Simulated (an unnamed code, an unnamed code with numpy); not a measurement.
# GaN: the band gap under zero-point and thermal motion, part 2 of 3

How does the gap of GaN change when the atoms vibrate? The cell was relaxed beforehand at this level; its volume lies 3.4 % under that of the starting entry.

unnamed code; DFT LDA, scalar-relativistic, plane waves, PAW; PAW set soft_1.

So far, gap on the ground-state mesh (eV): step 2 (tight relaxation) 1.96; step 3 (curvature at the band edges) 1.96. Also highest frequency (cm⁻¹): step 5 (phonons) 731.

## 7. Displaced supercell, sign 1

All modes are displaced at once by their r.m.s. amplitudes at 0 K with random signs.

The input, input.yaml:

```yaml
crystal:
  lattice:
    - [0.0, 8.9104100564, 8.9104100564]
    - [8.9104100564, 0.0, 8.9104100564]
    - [8.9104100564, 8.9104100564, 0.0]
  atoms:
    - { symbol: Ga, position: [0.0015205642, 0.0018219172, -0.0024922688] }
    - { symbol: Ga, position: [0.2471020431, 0.0057384149, 0.0021454558] }
    - { symbol: Ga, position: [0.5046234944, -0.0032651078, 0.0012065185] }
    - { symbol: Ga, position: [0.7466959373, 0.007047367, -0.0001044121] }
    - { symbol: Ga, position: [-0.0026293426, 0.2509030352, -0.0018604971] }
    - { symbol: Ga, position: [0.2498263038, 0.2505500343, -0.0024587952] }
    - { symbol: Ga, position: [0.4977393997, 0.2516933948, -0.0008407543] }
    - { symbol: Ga, position: [0.7541145487, 0.2397609327, 0.0014162622] }
[... 52 atom lines left out ...]
    - { symbol: Ga, position: [-0.0047808192, 0.74678107, 0.7530920065] }
    - { symbol: Ga, position: [0.2462156331, 0.7518807302, 0.7534249538] }
    - { symbol: Ga, position: [0.4993388467, 0.752553317, 0.7513330032] }
    - { symbol: Ga, position: [0.7458156575, 0.7486403637, 0.7524228982] }
    - { symbol: "N", position: [0.0650877446, 0.0662942164, 0.0579699326] }
    - { symbol: "N", position: [0.3145992642, 0.0599782058, 0.0681736478] }
    - { symbol: "N", position: [0.5644572587, 0.0630202156, 0.0655231166] }
    - { symbol: "N", position: [0.8092441792, 0.0588559621, 0.0646677594] }
    - { symbol: "N", position: [0.0585747166, 0.3065491057, 0.0680705479] }
    - { symbol: "N", position: [0.305359393, 0.320265394, 0.0537791758] }
    - { symbol: "N", position: [0.5622810623, 0.3183541561, 0.0615873681] }
    - { symbol: "N", position: [0.8197454168, 0.3097343808, 0.063693068] }
    - { symbol: "N", position: [0.0573871131, 0.5648642992, 0.0607837921] }
    - { symbol: "N", position: [0.3167049031, 0.5630540434, 0.0638022353] }
    - { symbol: "N", position: [0.56441155, 0.5631912793, 0.0631996256] }
    - { symbol: "N", position: [0.8102053943, 0.5693807925, 0.0644830253] }
    - { symbol: "N", position: [0.0693323047, 0.8145152762, 0.0589511924] }
    - { symbol: "N", position: [0.3157023182, 0.8118355708, 0.0596691374] }
    - { symbol: "N", position: [0.5563676768, 0.815921227, 0.0657445634] }
    - { symbol: "N", position: [0.8177136188, 0.8194758332, 0.0559029142] }
    - { symbol: "N", position: [0.0695960097, 0.0564640934, 0.3163281152] }
    - { symbol: "N", position: [0.3100853217, 0.069940826, 0.3088150197] }
    - { symbol: "N", position: [0.5630180541, 0.064508564, 0.3098571745] }
    - { symbol: "N", position: [0.8171492071, 0.0577585733, 0.3176801729] }
    - { symbol: "N", position: [0.0533191703, 0.3142919573, 0.317835846] }
    - { symbol: "N", position: [0.3086048032, 0.3124222302, 0.3077616061] }
    - { symbol: "N", position: [0.557152332, 0.3136283338, 0.3187811634] }
    - { symbol: "N", position: [0.8121493786, 0.3034143018, 0.3150952084] }
    - { symbol: "N", position: [0.0611167645, 0.5574516131, 0.3153950925] }
    - { symbol: "N", position: [0.3189768395, 0.5665143403, 0.310485657] }
    - { symbol: "N", position: [0.5628413755, 0.558602333, 0.3148031996] }
    - { symbol: "N", position: [0.8064214593, 0.5611066937, 0.3096218144] }
    - { symbol: "N", position: [0.0533864958, 0.818052552, 0.3067448136] }
    - { symbol: "N", position: [0.3152181159, 0.8129998147, 0.3114214046] }
    - { symbol: "N", position: [0.5658979904, 0.8209189199, 0.3087665835] }
    - { symbol: "N", position: [0.8091962534, 0.8090903962, 0.3169402097] }
    - { symbol: "N", position: [0.0632237113, 0.0543329999, 0.5721890215] }
    - { symbol: "N", position: [0.314409191, 0.0575458466, 0.571430366] }
    - { symbol: "N", position: [0.5644820104, 0.0645099507, 0.5651143698] }
    - { symbol: "N", position: [0.8188876606, 0.0583576287, 0.5670648062] }
    - { symbol: "N", position: [0.0698706757, 0.306314412, 0.5661727371] }
    - { symbol: "N", position: [0.315129966, 0.3176189515, 0.5579918481] }
    - { symbol: "N", position: [0.566331598, 0.31785661, 0.561241506] }
    - { symbol: "N", position: [0.8072897404, 0.3158723621, 0.5682446044] }
    - { symbol: "N", position: [0.0625750544, 0.5636744058, 0.5624862065] }
    - { symbol: "N", position: [0.3066758197, 0.5596189387, 0.563570694] }
    - { symbol: "N", position: [0.5661636724, 0.551819249, 0.5658399757] }
    - { symbol: "N", position: [0.8168623162, 0.5592434607, 0.5562833602] }
    - { symbol: "N", position: [0.0583965687, 0.810684292, 0.5688848239] }
    - { symbol: "N", position: [0.3075727857, 0.8092752727, 0.5650575234] }
    - { symbol: "N", position: [0.5651645733, 0.8187905171, 0.5561800384] }
    - { symbol: "N", position: [0.8024887099, 0.8128520656, 0.5679474147] }
    - { symbol: "N", position: [0.0563387343, 0.0588863298, 0.8184324929] }
    - { symbol: "N", position: [0.3145125499, 0.0654283367, 0.8140204271] }
    - { symbol: "N", position: [0.5590502444, 0.0639005813, 0.813959698] }
    - { symbol: "N", position: [0.8113873076, 0.0612032057, 0.8185929671] }
    - { symbol: "N", position: [0.0548045256, 0.3186493901, 0.8085685288] }
    - { symbol: "N", position: [0.3117540649, 0.3125900909, 0.8113691103] }
    - { symbol: "N", position: [0.5697477856, 0.3116679493, 0.8076887739] }
    - { symbol: "N", position: [0.8139073912, 0.3194398962, 0.8059432832] }
    - { symbol: "N", position: [0.0604219475, 0.5645266056, 0.8180967108] }
    - { symbol: "N", position: [0.3119818055, 0.5637693858, 0.8128374186] }
    - { symbol: "N", position: [0.5628600008, 0.5603469679, 0.8107426874] }
    - { symbol: "N", position: [0.8086205298, 0.5634245935, 0.812095712] }
    - { symbol: "N", position: [0.0559042155, 0.8091309403, 0.8159093155] }
    - { symbol: "N", position: [0.3129825246, 0.8059856537, 0.817074348] }
    - { symbol: "N", position: [0.5597050435, 0.8183642524, 0.8117338017] }
    - { symbol: "N", position: [0.8130793101, 0.810999596, 0.8150847486] }
kpoints:
  mp_grid: { grid: [2, 2, 2] }
hamiltonian:
  xc: lda
  pseudopotentials: { kind: paw, paw: { folder: soft_1 }, xc_functional: pbe }
scf:
  occupations: { method: gaussian, width: 0.01 }
  n_extra_bands: 32
output:
  forces: true
  stress: true
  eigenvalues: true
  eigenstates: { kpoints: [[0.0, 0.0, 0.0], [0.0, 0.0, 0.0]] }
```

Command:

```sh
dft run input.yaml --threads 4 --pin off --max-ram 10240MiB --backend cpu --events-out ev --progress --plain --runs-dir out
```

Elapsed: 14 min, on 4 threads of Arm Neoverse V1, shared host; peak memory 7 GiB.

This step gave:

```
free energy     : -261248.5326 eV
pressure        : 0.9831 GPa
energy per atom : -2041.0042 eV
```

From the run's Fermi level; bands 1 to 576 are filled. Levels at the listed points:

```
k1  k2  k3  band 574 (eV)  band 575 (eV)  band 576 (eV)  band 577 (eV)  band 578 (eV)  band 579 (eV)
 0   0   0        -0.9729        -0.9494        -0.9256         0.9256          2.189          2.208
 0   0   0        -0.9729        -0.9494        -0.9256         0.9256          2.189          2.208
```

Force (size) by element, in eV/Å:

```
element  atoms  mean  spread (r.m.s.)  least  largest
     Ga     64  1.15             0.48   0.26     2.80
      N     64  1.44             0.55   0.13     2.61
```

The atoms with the largest values:

```
atom         x, y, z (Å)        force (eV/Å)
Ga25    6.67, 2.30, 4.37   0.87, -2.25, 1.41
 N73    5.57, 1.05, 5.54  -0.61, 2.41, -0.79
 N70    3.33, 3.20, 5.57  -0.06, 2.28, -0.44
 N77    7.78, 1.14, 7.88  0.49, -0.91, -2.07
 Ga8    2.15, 6.73, 8.86   1.24, -1.21, 1.50
 N92   7.76, 9.94, 12.19    0.62, 2.06, 0.63
N104  7.88, 12.26, 10.01   -1.97, 0.45, 0.84
 N97    5.58, 5.66, 1.05  -0.36, -1.48, 1.57
```

The run ends at a pressure of 0.98 GPa, with forces up to 2.8 eV/Å.

## 8. Displaced supercell, sign -1

The mirror configuration, which cancels the odd orders.

The input, input.yaml:

```yaml
crystal:
  lattice:
    - [0.0, 8.9104100564, 8.9104100564]
    - [8.9104100564, 0.0, 8.9104100564]
    - [8.9104100564, 8.9104100564, 0.0]
  atoms:
    - { symbol: Ga, position: [-0.0015205642, -0.0018219172, 0.0024922688] }
    - { symbol: Ga, position: [0.2528979569, -0.0057384149, -0.0021454558] }
    - { symbol: Ga, position: [0.4953765056, 0.0032651078, -0.0012065185] }
    - { symbol: Ga, position: [0.7533040627, -0.007047367, 0.0001044121] }
    - { symbol: Ga, position: [0.0026293426, 0.2490969648, 0.0018604971] }
    - { symbol: Ga, position: [0.2501736962, 0.2494499657, 0.0024587952] }
    - { symbol: Ga, position: [0.5022606003, 0.2483066052, 0.0008407543] }
    - { symbol: Ga, position: [0.7458854513, 0.2602390673, -0.0014162622] }
[... 52 atom lines left out ...]
    - { symbol: Ga, position: [0.0047808192, 0.75321893, 0.7469079935] }
    - { symbol: Ga, position: [0.2537843669, 0.7481192698, 0.7465750462] }
    - { symbol: Ga, position: [0.5006611533, 0.747446683, 0.7486669968] }
    - { symbol: Ga, position: [0.7541843425, 0.7513596363, 0.7475771018] }
    - { symbol: "N", position: [0.0599122554, 0.0587057836, 0.0670300674] }
    - { symbol: "N", position: [0.3104007358, 0.0650217942, 0.0568263522] }
    - { symbol: "N", position: [0.5605427413, 0.0619797844, 0.0594768834] }
    - { symbol: "N", position: [0.8157558208, 0.0661440379, 0.0603322406] }
    - { symbol: "N", position: [0.0664252834, 0.3184508943, 0.0569294521] }
    - { symbol: "N", position: [0.319640607, 0.304734606, 0.0712208242] }
    - { symbol: "N", position: [0.5627189377, 0.3066458439, 0.0634126319] }
    - { symbol: "N", position: [0.8052545832, 0.3152656192, 0.061306932] }
    - { symbol: "N", position: [0.0676128869, 0.5601357008, 0.0642162079] }
    - { symbol: "N", position: [0.3082950969, 0.5619459566, 0.0611977647] }
    - { symbol: "N", position: [0.56058845, 0.5618087207, 0.0618003744] }
    - { symbol: "N", position: [0.8147946057, 0.5556192075, 0.0605169747] }
    - { symbol: "N", position: [0.0556676953, 0.8104847238, 0.0660488076] }
    - { symbol: "N", position: [0.3092976818, 0.8131644292, 0.0653308626] }
    - { symbol: "N", position: [0.5686323232, 0.809078773, 0.0592554366] }
    - { symbol: "N", position: [0.8072863812, 0.8055241668, 0.0690970858] }
    - { symbol: "N", position: [0.0554039903, 0.0685359066, 0.3086718848] }
    - { symbol: "N", position: [0.3149146783, 0.055059174, 0.3161849803] }
    - { symbol: "N", position: [0.5619819459, 0.060491436, 0.3151428255] }
    - { symbol: "N", position: [0.8078507929, 0.0672414267, 0.3073198271] }
    - { symbol: "N", position: [0.0716808297, 0.3107080427, 0.307164154] }
    - { symbol: "N", position: [0.3163951968, 0.3125777698, 0.3172383939] }
    - { symbol: "N", position: [0.567847668, 0.3113716662, 0.3062188366] }
    - { symbol: "N", position: [0.8128506214, 0.3215856982, 0.3099047916] }
    - { symbol: "N", position: [0.0638832355, 0.5675483869, 0.3096049075] }
    - { symbol: "N", position: [0.3060231605, 0.5584856597, 0.314514343] }
    - { symbol: "N", position: [0.5621586245, 0.566397667, 0.3101968004] }
    - { symbol: "N", position: [0.8185785407, 0.5638933063, 0.3153781856] }
    - { symbol: "N", position: [0.0716135042, 0.806947448, 0.3182551864] }
    - { symbol: "N", position: [0.3097818841, 0.8120001853, 0.3135785954] }
    - { symbol: "N", position: [0.5591020096, 0.8040810801, 0.3162334165] }
    - { symbol: "N", position: [0.8158037466, 0.8159096038, 0.3080597903] }
    - { symbol: "N", position: [0.0617762887, 0.0706670001, 0.5528109785] }
    - { symbol: "N", position: [0.310590809, 0.0674541534, 0.553569634] }
    - { symbol: "N", position: [0.5605179896, 0.0604900493, 0.5598856302] }
    - { symbol: "N", position: [0.8061123394, 0.0666423713, 0.5579351938] }
    - { symbol: "N", position: [0.0551293243, 0.318685588, 0.5588272629] }
    - { symbol: "N", position: [0.309870034, 0.3073810485, 0.5670081519] }
    - { symbol: "N", position: [0.558668402, 0.30714339, 0.563758494] }
    - { symbol: "N", position: [0.8177102596, 0.3091276379, 0.5567553956] }
    - { symbol: "N", position: [0.0624249456, 0.5613255942, 0.5625137935] }
    - { symbol: "N", position: [0.3183241803, 0.5653810613, 0.561429306] }
    - { symbol: "N", position: [0.5588363276, 0.573180751, 0.5591600243] }
    - { symbol: "N", position: [0.8081376838, 0.5657565393, 0.5687166398] }
    - { symbol: "N", position: [0.0666034313, 0.814315708, 0.5561151761] }
    - { symbol: "N", position: [0.3174272143, 0.8157247273, 0.5599424766] }
    - { symbol: "N", position: [0.5598354267, 0.8062094829, 0.5688199616] }
    - { symbol: "N", position: [0.8225112901, 0.8121479344, 0.5570525853] }
    - { symbol: "N", position: [0.0686612657, 0.0661136702, 0.8065675071] }
    - { symbol: "N", position: [0.3104874501, 0.0595716633, 0.8109795729] }
    - { symbol: "N", position: [0.5659497556, 0.0610994187, 0.811040302] }
    - { symbol: "N", position: [0.8136126924, 0.0637967943, 0.8064070329] }
    - { symbol: "N", position: [0.0701954744, 0.3063506099, 0.8164314712] }
    - { symbol: "N", position: [0.3132459351, 0.3124099091, 0.8136308897] }
    - { symbol: "N", position: [0.5552522144, 0.3133320507, 0.8173112261] }
    - { symbol: "N", position: [0.8110926088, 0.3055601038, 0.8190567168] }
    - { symbol: "N", position: [0.0645780525, 0.5604733944, 0.8069032892] }
    - { symbol: "N", position: [0.3130181945, 0.5612306142, 0.8121625814] }
    - { symbol: "N", position: [0.5621399992, 0.5646530321, 0.8142573126] }
    - { symbol: "N", position: [0.8163794702, 0.5615754065, 0.812904288] }
    - { symbol: "N", position: [0.0690957845, 0.8158690597, 0.8090906845] }
    - { symbol: "N", position: [0.3120174754, 0.8190143463, 0.807925652] }
    - { symbol: "N", position: [0.5652949565, 0.8066357476, 0.8132661983] }
    - { symbol: "N", position: [0.8119206899, 0.814000404, 0.8099152514] }
kpoints:
  mp_grid: { grid: [2, 2, 2] }
hamiltonian:
  xc: lda
  pseudopotentials: { kind: paw, paw: { folder: soft_1 }, xc_functional: pbe }
scf:
  occupations: { method: gaussian, width: 0.01 }
  n_extra_bands: 32
output:
  forces: true
  stress: true
  eigenvalues: true
  eigenstates: { kpoints: [[0.0, 0.0, 0.0], [0.0, 0.0, 0.0]] }
```

Run time: 14 min. Hardware: 4 threads; peak memory 7 GiB.

This step gave:

```
free energy     : -261248.5846 eV
pressure        : 0.9709 GPa
energy per atom : -2041.0046 eV
```

From the run's Fermi level; bands 1 to 576 are filled. Levels at the listed points:

```
k1  k2  k3  band 574 (eV)  band 575 (eV)  band 576 (eV)  band 577 (eV)  band 578 (eV)  band 579 (eV)
 0   0   0        -0.9687        -0.9574        -0.9247         0.9247          2.163          2.228
 0   0   0        -0.9687        -0.9574        -0.9247         0.9247          2.163          2.228
```

The run ends at a pressure of 0.97 GPa, with forces up to 2.5 eV/Å.

## 9. The gap's renormalisation

Each thermal configuration displaces all atoms of the supercell along all modes at once, with r.m.s. amplitudes and random signs, and is paired with its mirror image. A pair's edges are averaged and taken against the cell at rest. Only the first pair of displaced runs is shown.

This step: DFT LDA, scalar-relativistic, plane waves, PAW; PAW set soft_1 (unnamed code with numpy post-processing).

This step gave:

| Item | Value |
| --- | --- |
| gap at rest | 1.961 eV |
| modes left out | 0 |
| atoms | 128 |
| zero point renormalisation | -86 meV |
| Fröhlich term left out | -96.9 meV at 0 K: isotropic Froehlich term of the waves longer than the supercell, not in the shifts above |

Fixed cell; edges from the mean electrostatic potential; means over the degenerate sets; no Froehlich term for waves longer than the supercell. Renormalisation, by row:

```
T (K)  pairs of lines  gap shift (meV)  standard error (meV)  valence edge (meV)  conduction edge (meV)  potential energy (meV/atom)  harmonic value (meV/atom)  pressure change (GPa)
    0               1              -86                     -                43.5                  -42.6                        39.32                      39.27                   0.99
```

## 10. Another volume, V/V0 0.985

A slightly different volume, for the modes' and the gap's change with it.

This step: DFT LDA, scalar-relativistic, plane waves, PAW; PAW set soft_1 (unnamed code).

System of this step: GaN. It takes space group F-43m (No. 216, cubic). The conventional cell has a = 4.433 Å, b = 4.433 Å, c = 4.433 Å, α = 90.00°, β = 90.00°, γ = 90.00°. Nearest to Ga lie 4 N at 1.92 Å. Nearest to N lie 4 Ga at 1.92 Å. Farther neighbours and most contacts between anions are not listed.

The input, input.yaml:

```yaml
crystal:
  lattice:
    - [0.0, 2.2164083427, 2.2164083427]
    - [2.2164083427, 0.0, 2.2164083427]
    - [2.2164083427, 2.2164083427, 0.0]
  atoms:
    - { symbol: Ga, position: [0.0, 0.0, 0.0] }
    - { symbol: "N", position: [0.25, 0.25, 0.25] }
kpoints:
  mp_grid: { grid: [12, 12, 12] }
hamiltonian:
  xc: lda
  pseudopotentials: { kind: paw, paw: { folder: soft_1 }, xc_functional: pbe }
scf:
  occupations: { method: fixed }
output:
  forces: true
  stress: true
  eigenvalues: true
```

Wall time 0.8 s (4 threads); peak memory 0.29 GiB.

Numbers from this step:

```yaml
free_energy: -4082.0846 eV
pressure: 3.159 GPa
energy_per_atom: -2041.0423 eV
volume_per_atom: 10.89 Å³/atom
gap_on_the_ground_state_mesh: 2.060 eV
direct_gap_on_the_ground_state_mesh: 2.060 eV
```

At this level the gap is 2.06 eV on the k-mesh of the self-consistent run, which can miss the band edges.

## 11. Band edges at this volume, V/V0 0.985

input.yaml, the sections that differ from step 10:

```yaml
scf:
  occupations: { method: gaussian, width: 0.01 }
  n_extra_bands: 8
output:
  eigenvalues: true
  eigenstates: { kpoints: [[0.0, 0.0, 0.0], [0.0, 0.0, 0.0]] }
checkpoint:
  read: start.run
  write: ck
  compress: false
  write_wavefunctions: false
  write_every: 100000
# crystal, kpoints, hamiltonian: as in step 10
```

Elapsed: 1.1 s, on 4 threads; peak memory 0.3 GiB; 3.5 s of CPU time.

From the run's Fermi level; bands 1 to 9 are filled. Levels at the listed points:

```
k1  k2  k3  band 7 (eV)  band 8 (eV)  band 9 (eV)  band 10 (eV)  band 11 (eV)  band 12 (eV)
 0   0   0        -1.03        -1.03        -1.03          1.03         9.407         9.407
 0   0   0        -1.03        -1.03        -1.03          1.03         9.407         9.407
```

[end of part 2 of 3]

[Launcher and loader lines and one remark on files are left out of these logs.]

[Logs are printed without paths, hosts, clocks, repeated set-up lines and the standing remarks that a program may print on its own settings, such as how far it seeks lower states.]

[Hosts, paths, dates, database ids (printed as entryN), source tags and the programs' standing remarks are cut or masked in the printed files.]
